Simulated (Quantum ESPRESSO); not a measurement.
## NaF (Villiaumite): pressure against volume, fitted and tested on a withheld row

System: NaF (Villiaumite), 1 Na and 1 F in the cell, space group Fm-3m. From the study “NaF (Villiaumite): the optical phonon under strain”.

Method: DFT LDA, scalar-relativistic, plane waves, PseudoDojo norm-conserving pseudopotentials (Quantum ESPRESSO 7.5). Settings shared by all rows: cutoff 97 Ry, 8×8×8 k-mesh, fixed occupations, SCF threshold 1.00e-12 Ry.

Each row is one run; the cell is scaled evenly and the fractional positions agree within 0.0002.

Results; the value marked ? is withheld (times on 4 MPI ranks of Arm Neoverse V1, shared host):

```csv
volume (Å³/atom),pressure (GPa),time
10.722,4.381,4.1 s
11.065,1.999,4.2 s
11.407,-0.007,4.5 s
11.749,?,4.6 s
12.091,-3.125,4.5 s
```

Q: What pressure should the row at volume = 11.749 Å³/atom hold? Fit a suitable law to the other rows.

**Law.** The bulk modulus is B = −dP/d ln V, and it changes with volume, so the pressure is fitted as a parabola in u = ln(V/11.407). In symbols, P = c0 + c1 u + c2 u², with pressure in GPa.

**Fit.** Least squares on 4 rows gives c0 = -0.012635, c1 = -61.8972 and c2 = 145.423.

```csv
volume (Å³/atom),u,computed,fit,computed − fit
10.722,-0.061929,4.381,4.3784,0.0026
11.065,-0.03044,1.999,2.0063,-0.0073
11.407,0,-0.007,-0.0126,0.0056
12.091,0.058234,-3.125,-3.1240,-0.0010
```

At V = 11.407, where u = 0, the slope gives B = −dP/d ln V = 61.9 GPa. The fit crosses zero pressure at u = -2.0e-4, V = 11.4 Å³/atom.

**Prediction.** At volume = 11.749 Å³/atom, u = 0.029541, so the law predicts -1.7142 GPa. The computed value is -1.699 GPa, 0.0152 above the prediction (0.9 % of it). The row lies between fitted rows, so this is an interpolation.

[Host names and launcher messages were left out of these logs when they were recorded.]

[Logs are printed without paths, hosts, clocks, repeated set-up lines and the standing remarks that a program may print on its own settings, such as how far it seeks lower states.]

[Hosts, paths, dates, database ids (printed as entryN), source tags and the programs' standing remarks are cut or masked in the printed files.]
